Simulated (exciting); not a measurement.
# Core excitons at the V K edge of VBiO4 (Clinobisvanite), part 3 of 3

Wanted: the near-edge spectrum and the bound core excitons at the V K edge of VBiO4 (Clinobisvanite).

exciting sodium; X-ray absorption, core-level Bethe-Salpeter equation, exchange and statically screened direct term, Tamm-Dancoff, all-electron LAPW+lo LDA.

So far. Step 5 (Independent particles): Maxima (height): 2.5 eV (1.06), 14.5 eV (0.84), 17.8 eV (0.83) and 19.5 eV (0.76). The spectrum differs from the singlet run by 58 % r.m.s. The highest maximum lies at 2.5 eV (1.06), against -1.4 eV (1.00). Step 6 (Exchange alone): Maxima (height): 2.5 eV (1.06), 14.5 eV (0.84), 17.8 eV (0.83) and 19.5 eV (0.76). The spectrum is that of the independent-particle run within 1 %.

## Step 7: Broadening

Changed against the first singlet run: half width (eV) from 0.51 to 0.13.

Contents of input.xml:

```
<input>
  <title>VBiO4</title>
  <structure speciespath="." autormt="false" epslat="1.0e-5">
    <crystal>
      <basevect>6.8475796376 -11.0522522105 0.0000000000</basevect>
      <basevect>6.8475796376 11.0522522105 0.0000000000</basevect>
      <basevect>-6.7085485522 0.0000000000 6.8925764677</basevect>
    </crystal>
    <species speciesfile="Bi.xml" rmt="1.890">
      <atom coord="0.6335000000 0.3665000000 0.7500000000"/>
      <atom coord="0.3665000000 0.6335000000 0.2500000000"/>
    </species>
    <species speciesfile="V.xml" rmt="1.798">
      <atom coord="0.1300000000 0.8700000000 0.7500000000"/>
      <atom coord="0.8700000000 0.1300000000 0.2500000000"/>
    </species>
    <species speciesfile="O.xml" rmt="1.303">
      <atom coord="0.7099000000 0.8113000000 0.8796000000"/>
      <atom coord="0.1887000000 0.2901000000 0.6204000000"/>
      <atom coord="0.2901000000 0.1887000000 0.1204000000"/>
      <atom coord="0.8113000000 0.7099000000 0.3796000000"/>
      <atom coord="0.3547000000 0.9383000000 0.6388000000"/>
      <atom coord="0.0617000000 0.6453000000 0.8612000000"/>
      <atom coord="0.6453000000 0.0617000000 0.3612000000"/>
      <atom coord="0.9383000000 0.3547000000 0.1388000000"/>
    </species>
  </structure>
  <groundstate do="skip" xctype="LDA_PW" ngridk="3 3 3" rgkmax="6.5" gmaxvr="15" nempty="8" swidth="0.001" maxscl="100" epsengy="1e-5"/>
  <xs xstype="BSE" ngridk="2 2 3" ngridq="2 2 3" vkloff="0.097 0.273 0.493" rgkmax="6.5" nempty="65" gqmax="3" lmaxapwwf="5" lmaxemat="2" broad="0.00478" tevout="true">
    <energywindow intv="196.029 197.646" points="1015"/>
    <screening screentype="full" nempty="99"/>
    <BSE xas="true" xasspecies="2" xasatom="1" xasedge="K" bsetype="singlet" nstlxas="1 61"/>
    <qpointset>
      <qpoint>0 0 0</qpoint>
    </qpointset>
    <plan>
      <doonly task="bse"/>
    </plan>
  </xs>
</input>
```

The run is started by

```sh
$ OMP_NUM_THREADS=2 exciting
```

Numbers of over 12 decimals in the logs are rounded to 6 here.

Log:

```text
| EXCITING SODIUM started for task bse ( 445)                                  =
Info(bselauncher): Init time:    5.664930
Info(bselauncher): Setting up and diagonalizing BSE Hamiltonian.
Info(bselauncher): Using momentum transfer vectors from list :   1 to  1
Info(bselauncher): Distributing qmt-points over   1 processes.
Info(bselauncher): BSE type: singlet
Info(bselauncher): Momentum transfer list index: iqmt=  1
Info(bselauncher): Momentum transfer: vqmtl=   0.000   0.000   0.000
Info(bse): Inspecting occupations...
[...]
Info(setup_bse_block): Setting up RR part of hamiltonian
Info(setup_bse_block): Singlet spin state
Info(bse): Diagonalizing RR Hamiltonian (TDA)
Info(bse): Invoking Lapack routine ZHEEVR
      1464 eigen solutions found in the interval:
         i1=       1 i2=    1464
Info(bse): Writing excition energies and oscillator strengths to text file.
Info(makespectrum_dist): Making spectrum using formula for coupling with time reversed AR basis.
Info(makespectrum_dist): Using formalism for vanishing momentum transfer.
Info(writederived): Writing quantities derived from the macroscopic dielectric function.
Info(bselauncher): Spectrum finished for iqmt=  1
Info(bselauncher): All done for BSE type singlet
```

The job ended after 21 s (2 threads of Intel Xeon at 2.50GHz (Skylake/Cascade Lake), shared host).

The spectrum differs from the singlet run by 36 % r.m.s. The highest maximum lies at -1.5 eV (2.77), against -1.4 eV (1.00). Only the width of each line changes; the area stays. A table step wider than the lines misses their tops.

```csv
E (eV),first run,this run
-6.0,0.02,0.01
-5.0,0.03,0.01
-4.0,0.06,0.02
-3.0,0.16,0.08
-2.0,0.66,1.12
-1.0,0.61,0.34
0.0,0.22,0.15
1.0,0.20,0.15
2.0,0.20,0.19
3.0,0.19,0.18
4.0,0.17,0.25
5.0,0.08,0.02
6.0,0.07,0.02
7.0,0.13,0.07
8.0,0.22,0.17
9.0,0.38,0.33
10.0,0.66,0.60
11.0,0.72,0.60
12.0,0.84,0.86
13.0,0.83,0.83
14.0,0.78,0.93
15.0,0.63,0.64
16.0,0.61,0.57
17.0,0.79,0.83
18.0,0.72,0.69
19.0,0.71,0.86
20.0,0.60,0.50
```

## Step 8: Local-field cutoff

Changed against the first singlet run: cutoff of the screened term (bohr⁻¹) from 3 to 4.

input.xml, as its differences from that of step 7:

```diff
@@ -28,4 +28,4 @@
   <groundstate do="skip" xctype="LDA_PW" ngridk="3 3 3" rgkmax="6.5" gmaxvr="15" nempty="8" swidth="0.001" maxscl="100" epsengy="1e-5"/>
-  <xs xstype="BSE" ngridk="2 2 3" ngridq="2 2 3" vkloff="0.097 0.273 0.493" rgkmax="6.5" nempty="65" gqmax="3" lmaxapwwf="5" lmaxemat="2" broad="0.00478" tevout="true">
-    <energywindow intv="196.029 197.646" points="1015"/>
+  <xs xstype="BSE" ngridk="2 2 3" ngridq="2 2 3" vkloff="0.097 0.273 0.493" rgkmax="6.5" nempty="65" gqmax="4" lmaxapwwf="5" lmaxemat="2" broad="0.01874" tevout="true">
+    <energywindow intv="196.029 197.646" points="439"/>
     <screening screentype="full" nempty="99"/>
@@ -36,3 +36,5 @@
     <plan>
-      <doonly task="bse"/>
+      <doonly task="xsgeneigvec"/>
+      <doonly task="screen"/>
+      <doonly task="scrcoulint"/>
     </plan>
```

The run is started by

```sh
$ OMP_NUM_THREADS=1 mpirun -n 2 exciting
```

Log:

```text
| EXCITING SODIUM started for task xsgeneigvec ( 301)                          =
One-shot GS runs for BSE calculations
One-shot GS runs for k+qmt/2 grids
Info(xsgeneigvec): Generating eigenvectors for Q-point      1
Info(xsgeneigvec): Generation of eigenvectors finished
| EXCITING SODIUM started for task screen ( 430)                               =
Info(screenlauncher): Calculating screening for unshifted q-grid.
Info(screenlauncher): Number of q points:       6
Info(screenlauncher): lowest (partially)  unoccupied state:     53
Info(screenlauncher): highest (partially) occupied state  :     52
Info(screenlauncher): number of occupied states considered:   52
Info(screenlauncher): number of unoccupied states considered:  100
Info(screenlauncher): Starting loop over q-points
Abort is in progress...hit ctrl-c again to forcibly terminate
```

The job ended after 20 min (2 MPI ranks).

The run was cut off at its time limit.

## Step 9: From independent particles to the full kernel

```csv
level,curve passes 0.15 (eV),highest maximum (eV),its height
IP,0.2,2.5,1.06
RPA,0.2,2.5,1.06
singlet,-3.1,-1.4,1.00
```

```csv
E (eV),IP,RPA,singlet
-6.0,0.01,0.01,0.02
-5.0,0.01,0.01,0.03
-4.0,0.02,0.02,0.06
-3.0,0.02,0.02,0.16
-2.0,0.03,0.03,0.66
-1.0,0.06,0.06,0.61
0.0,0.14,0.14,0.22
1.0,0.38,0.38,0.20
2.0,0.94,0.94,0.20
3.0,0.79,0.79,0.19
4.0,0.48,0.48,0.17
5.0,0.28,0.28,0.08
6.0,0.10,0.10,0.07
7.0,0.08,0.08,0.13
8.0,0.11,0.11,0.22
9.0,0.15,0.15,0.38
10.0,0.27,0.27,0.66
11.0,0.49,0.49,0.72
12.0,0.58,0.58,0.84
13.0,0.76,0.76,0.83
14.0,0.80,0.80,0.78
15.0,0.73,0.73,0.63
16.0,0.64,0.64,0.61
17.0,0.72,0.72,0.79
18.0,0.82,0.82,0.72
19.0,0.73,0.73,0.71
20.0,0.71,0.71,0.60
```

## Step 10: Results

```
absorber and edge   : V K, atom 3
surroundings        : 2 O at 1.69 Å and 2 O at 1.77 Å (distorted tetrahedral, site symmetry 2)
first bright state  : -1.98 eV from the Kohn–Sham onset, on this mesh
highest maximum     : -1.4 eV
cost of the BSE run : 87 min on 2 MPI ranks of Intel Xeon at 2.50GHz (Skylake/Cascade Lake), shared host; the last task ran on as many threads
```

Is a core exciton bound? Yes on this mesh: the first bright state (over 5 % of the brightest) lies at -1.98 eV from the Kohn–Sham onset; weaker or dark states reach down to -3.11 eV. Changing the half width (eV) from 0.51 to 0.13 alters the spectrum by 36 % r.m.s. Exchange alone changes the independent-particle spectrum by 0.0 % r.m.s. Binding energies aren't converged on 12 k points, and fine structure above the first lines is partly noise of the mesh. The kernel cutoff is low for a compact core orbital, so the effect of exchange is a lower bound. The zero comes from the shifted mesh, which comes near the band minimum without meeting it. The Kohn–Sham onset, 5346 eV, is no photon energy (tabulated edge of the element: 5465 eV): the scale needs a rigid shift. No quasiparticle correction widens the gap or stretches the bands. Quadrupole transitions, which feed the pre-edge, are left out. Vibrations and energy-dependent lifetimes are left out. The structure is a published determination, not relaxed.

[Banner, clock and machine lines of the logs are left out without a mark of their own.]

[Logs are printed without paths, hosts, clocks, repeated set-up lines and the standing remarks that a program may print on its own settings, such as how far it seeks lower states.]

[Hosts, paths, dates, database ids (printed as entryN), source tags and the programs' standing remarks are cut or masked in the printed files.]
